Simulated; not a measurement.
**Polarisability and absorbance of two-dimensional MnH2O2 (model structure)**

Aim: how much light one layer of MnH2O2 (model structure) absorbs, and at which energies. The structure is a model built here, which may or may not match a known phase.

Calculated with an electronic-structure code; DFT, PBE+U, plane-wave PAW, default files, scalar-relativistic, independent-particle optical response without local fields.

Most raw output is cut from this account.

### 1. Set-up

The cell holds 5 atoms: 1 Mn, 2 O and 2 H. Its edges and angles: a = 3.164 Å, b = 3.164 Å, c = 31.699 Å, α = 90.0°, β = 90.0°, γ = 59.8°. All Mg replaced by Mn in a single layer of MgH2O2. Vacuum lies along c. The height across the vacuum is the one that the program set for its solve, not the one typed.

### 2. Relaxation

The structure was built or cut out here, so it is relaxed before any spectrum is computed.

This step: DFT, PBE+U, plane-wave PAW, default files, scalar-relativistic, relaxation.

input.yaml

```yaml
crystal:
  lattice:
    - [3.16369879, 0.0, 0.0]
    - [1.59233085, 2.73376525, 0.0]
    - [0.0, 0.0, 19.97103023]
  atoms:
    - { symbol: Mn, position: [0.32734111, 0.33081311, 0.5], spin: 4.0 }
    - { symbol: O, position: [0.0, 0.0, 0.55225591] }
    - { symbol: O, position: [0.65815421, 0.65815421, 0.44774409] }
    - { symbol: H, position: [0.91421383, 0.07616783, 0.59888556] }
    - { symbol: H, position: [0.58198638, 0.74394038, 0.40111444] }
  periodic: [true, true, false]
magnetization:
  spin_polarized: true
kpoints:
  mp_grid: { grid: [10, 10, 1] }
scf:
  occupations: { method: fermi_dirac, width: 0.05 }
hamiltonian:
  xc: pbe
  pseudopotentials: { kind: paw }
  hubbard: [{ species: Mn, l: d, u_eff: 3.9 }]
output:
  forces: true
  stress: true
relax:
  f_tol: 0.02
  max_steps: 50
  cell: {}
```

The run is started by

```bash
> dft run input.yaml --threads 4 --pin off --max-ram 8192MiB --backend cpu --events-out ev --progress --plain --runs-dir out
```

Wall time 72 s (4 threads of Intel Xeon Platinum 8488C (Sapphire Rapids), shared host); peak memory 0.99 GiB.

With the open boundary the program solves in a cell lengthened to 31.7 Å along the normal; volumes below are of that cell.

Relaxation path:

```csv
step,energy less that of the first step (eV),largest force component (eV/Å),volume (Å³)
1,0.0000,1.3161,274.16
2,-0.2905,0.4827,289.49
3,-0.3648,0.2527,306.22
4,-0.3440,1.1849,307.75
5,-0.3698,0.0766,306.93
6,-0.3753,0.0069,308.62
7*,-0.4270,0.0148,308.62
8,-0.4283,0.0966,313.98
9,-0.4276,0.0016,315.53
10*,-0.4332,0.0003,315.53
10*,-0.4332,0.0003,315.53
```

Relaxation steps marked * repeat the geometry before them on a plane-wave basis chosen anew for their cell, so energy and pressure can jump there. Relaxation step 4 was tried and not accepted.

Forces are held to the 2 operations that the run works with; a distortion that breaks them can't arise in this run.

```csv
cell as run,before,after,change
a (Å),3.164,3.391,+7.2 %
b (Å),3.164,3.391,+7.2 %
γ (°),59.78,59.98,+0.3 %
```

The atoms that moved most (Å, along periodic axes as changes of fractional coordinates times the final cell, across vacuum about the mean position):

```csv
atom,dx,dy,dz,length
H5,0.079,-0.143,-0.060,0.174
H4,0.084,-0.140,0.060,0.174
O2,-0.077,0.084,0.025,0.116
O3,-0.034,0.109,-0.025,0.116
Mn1,-0.052,0.091,0.000,0.105
```

The relaxation ends with a largest force component of 3.4e-4 eV/Å.

### 3. Ground state and bands

The self-consistent density comes first; it also tells whether there is a gap, which decides the occupations and the need for a Drude term.

This step: DFT, PBE+U, plane-wave PAW, default files, scalar-relativistic, ground state.

The cell differs from the one that the last finished run ended in (c 31.699 → 19.070 Å).

input.yaml

```yaml
crystal:
  lattice:
    - [3.3904999965, -0.0060245319, 0.0]
    - [1.7012770313, 2.9327773498, 0.0]
    - [0.0, 0.0, 19.07]
  atoms:
    - { symbol: Mn, position: [0.2963448491, 0.3618093629, 0.5], spin: 4.0 }
    - { symbol: O, position: [-0.0369655249, 0.0284981988, 0.5560172469] }
    - { symbol: O, position: [0.6296560132, 0.6951197369, 0.4439827531] }
    - { symbol: H, position: [0.9629762406, 0.02847026, 0.6067116715] }
    - { symbol: H, position: [0.629683952, 0.6951779714, 0.3932883285] }
magnetization:
  spin_polarized: true
kpoints:
  mp_grid: { grid: [9, 9, 1] }
  band_path:
    path:
      - [0.0, 0.0, 0.0]
      - [0.33328022, -0.33328022, 0.0]
      - [0.66671978, 0.33328022, 0.0]
      - [0.5, 0.5, 0.0]
      - [0.0, 0.0, 0.0]
    npoints: 15
scf:
  occupations: { method: fermi_dirac, width: 0.05 }
  n_extra_bands: 11
hamiltonian:
  xc: pbe
  pseudopotentials: { kind: paw }
  hubbard: [{ species: Mn, l: d, u_eff: 3.9 }]
output:
  forces: true
  stress: true
  populations: true
  write_bands: true
  write_density: true
  write_potential: true
  elf: true
  volumetric_format: npy
```

Wall time 9.9 s (4 threads); peak memory 0.83 GiB; 38 s of CPU time.

This step gave:

```
free energy            : -5065.3885 eV
Fermi energy           : -0.1862 eV
gap by band count      : 1.538 eV
magnetization          : 5.000 μB
absolute magnetization : 5.000 μB
site moments           : 4.314, 0.02409, 0.02409, 0.003073, 0.003073 μB
electrons              : 29
symmetry operations    : 2
gap on the path        : 1.538 eV
```

There is a gap, 1.54 eV on the path, so no carriers' term is needed.

Both spins together. The electronic bands at the labelled points (eV, zero at the Fermi level; v1 is the highest filled band, c1 the lowest empty one):

```csv
point,v4,v3,v2,v1,c1,c2,c3,c4
Γ,-2.70,-2.70,-0.81,-0.81,0.73,1.00,1.39,1.50
0.53 of the way,-3.12,-2.87,-1.74,-1.31,2.73,2.79,2.86,2.94
X,-3.51,-3.50,-1.78,-1.78,4.09,4.25,4.25,4.83
0.47 of the way,-3.39,-3.29,-2.37,-0.94,3.57,4.36,4.49,4.49
A1,-3.51,-3.50,-1.78,-1.78,4.09,4.25,4.25,4.83
0.47 of the way,-3.40,-3.33,-2.08,-1.34,3.82,4.29,4.39,4.68
Y,-3.40,-3.29,-2.38,-0.93,3.57,4.36,4.48,4.48
0.47 of the way,-3.00,-2.86,-1.93,-0.96,2.27,2.40,2.52,2.59
Γ,-2.70,-2.70,-0.81,-0.81,0.73,1.00,1.39,1.50
```

Spin density in the ca plane at fractional y = 0.028, with atoms of O and H within 0.2 Å of it.

Ten even steps from '0' (0.00 e/Å³) to '9' (0.17 e/Å³), each cell a mean:
```
00000000000000000000000000002520000000000000
00000000000000000000000000000110000000000000
00000000000000000000000002220000000000000000
00000000000000000000000014652100000000000000
00000000000000000000000015984100000000000000
00000000000000000000000014763100000000000000
00000000000000000000000012321000000000000000
00000000000000000000000000100100000000000000
00000000000000000000000000001520000000000000
```
Atoms in or near the plane, at fractional coordinates: O at (0.56, 0.96), H at (0.61, 0.96).

ELF in the ca plane at fractional y = 0.028, with atoms of O and H within 0.2 Å of it. It is the smooth field of the valence electrons, not physical close to the nuclei.

Values, 5 rows by 16 columns, each cell a mean:
```
0.00 0.00 0.00 0.00 0.00 0.00 0.01 0.04 0.17 0.70 0.81 0.60 0.03 0.00 0.00 0.00
0.00 0.00 0.00 0.00 0.00 0.02 0.10 0.28 0.10 0.44 0.36 0.13 0.01 0.00 0.00 0.00
0.00 0.00 0.00 0.00 0.00 0.04 0.22 0.48 0.14 0.09 0.05 0.01 0.00 0.00 0.00 0.00
0.00 0.00 0.00 0.00 0.00 0.02 0.11 0.29 0.10 0.39 0.32 0.11 0.01 0.00 0.00 0.00
0.00 0.00 0.00 0.00 0.00 0.00 0.01 0.04 0.16 0.72 0.79 0.57 0.03 0.00 0.00 0.00
```
Atoms in or near the plane, at fractional coordinates: O at (0.56, 0.96), H at (0.61, 0.96).

### 4. Spectrum

The spectrum is a sum over vertical transitions between filled and empty bands at the fixed density, so many empty bands are needed.

This step: DFT, PBE+U, plane-wave PAW, default files, scalar-relativistic, independent-particle optical response without local fields.

input.yaml, the sections that differ from step 3:

```yaml
kpoints:
  mp_grid: { grid: [9, 9, 1] }
scf:
  occupations: { method: gaussian, width: 0.02 }
output:
  optics:
    e_range: [0, 12]
    de: 0.05
    sigma: 0.1
    nscf_kmesh: { grid: [12, 12, 1] }
    bands: { spectra_wanted_up_to: 12 }
# crystal, magnetization, hamiltonian: as in step 3
```

Run time: 36 s. Hardware: 4 threads; peak memory 1.7 GiB; 2.3 min of CPU time.

Numbers from this step:

| Item | Value |
| --- | --- |
| site moments | 4.314, 0.02409, 0.02409, 0.003072, 0.003072 μB |
| static polarisability along x | 0.8887 Å |
| onset (0.5 % absorbance, or the direct gap if higher) | 3.488 eV |
| least direct gap on the mesh | 1.538 eV |
| bands summed | 48 |
| spectra valid up to | 16.76 eV |
| program's estimate of the k-sum error in Im epsilon | 0.13 % |
| electrons in the f-sum | 10.07 |

The absorbance of the free sheet, E ∥ x or y has structure finer than the step of the table below, so its rows give means over 0.5 eV, whole bins alone (the curve runs from 0 to 12 eV). Peaks (eV: height): 8.25: 5.65, 8.70: 6.00, 9.95: 3.93.

Absorbance of the free sheet, E ∥ x or y against photon energy; means over each step:

```csv
photon energy (eV),"absorbance of the free sheet, E ∥ x or y (%)"
1.0,0
1.5,0.0119
2.0,0.130
2.5,0.419
3.0,0.342
3.5,0.738
4.0,1.45
4.5,1.15
5.0,1.06
5.5,1.40
6.0,1.48
6.5,2.59
7.0,3.73
7.5,4.18
8.0,5.17
8.5,4.96
9.0,5.46
9.5,3.56
10.0,3.58
10.5,3.41
11.0,4.81
11.5,5.43
```

The Im polarisability per area, E ∥ x or y has structure finer than the step of the table below, so its rows give means over 0.25 eV, whole bins alone (the curve runs from 0 to 12 eV). Peaks (eV: height): 2.300: 0.313, 3.800: 0.660, 6.800: 0.988, 8.200: 1.15, 8.700: 1.15.

Table of Im polarisability per area, E ∥ x or y by photon energy; means over each step:

```csv
photon energy (eV),"Im polarisability per area, E ∥ x or y (Å)"
1.25,1.4e-5
1.50,0.00660
1.75,0.0406
2.00,0.0733
2.25,0.251
2.50,0.268
2.75,0.213
3.00,0.179
3.25,0.158
3.50,0.282
3.75,0.620
4.00,0.572
4.25,0.500
4.50,0.402
4.75,0.336
5.00,0.315
5.25,0.419
5.50,0.413
5.75,0.356
6.00,0.406
6.25,0.433
6.50,0.647
6.75,0.884
7.00,0.847
7.25,0.839
7.50,0.904
7.75,1.02
8.00,1.05
8.25,1.09
8.50,0.856
8.75,1.10
9.00,1.02
9.25,0.818
9.50,0.597
9.75,0.552
10.00,0.610
10.25,0.509
10.50,0.502
10.75,0.657
11.00,0.725
11.25,0.727
11.50,0.761
11.75,0.935
```

Table of Re polarisability per area, E ∥ x or y by photon energy:

```csv
photon energy (eV),"Re polarisability per area, E ∥ x or y (Å)"
0.0,0.889
0.5,0.896
1.0,0.919
1.5,0.983
2.0,1.07
2.5,0.947
3.0,0.960
3.5,1.28
4.0,0.857
4.5,0.744
5.0,0.867
5.5,0.815
6.0,0.953
6.5,1.12
7.0,0.844
7.5,0.802
8.0,0.663
8.5,0.466
9.0,0.187
9.5,0.102
10.0,0.221
10.5,0.456
11.0,0.443
11.5,0.475
12.0,0.202
```

### 5. Outcome

* gap on the path: 1.54 eV
* static polarisability along x: 0.889 Å
* onset (0.5 % absorbance, or the direct gap if higher): 3.49 eV

What this shows: At this level (PBE+U, independent particles) the MnH2O2 sheet has a static in-plane polarisability of 0.89 Å and absorbs 0.4 % of green light at normal incidence. The absorbance passes 0.5 % only at 3.49 eV, 1.95 eV above the least direct gap: the lowest transitions are weak or forbidden for this polarisation, or few states take part. Excitons and phonon-assisted transitions are missing, and so are local fields. In the base run ε includes the program's bounded estimate of what the bands above those summed add. The magnetic state comes from one start and need not be the lowest. In the base run the cell is 19.1 Å high, and the in-plane polarisability is (ε − 1) times that height over 4π; a run in another cell uses its own height.

[Logs are printed without paths, hosts, clocks, repeated set-up lines and the standing remarks that a program may print on its own settings, such as how far it seeks lower states.]

[Hosts, paths, dates, database ids (printed as entryN), source tags and the programs' standing remarks are cut or masked in the printed files.]
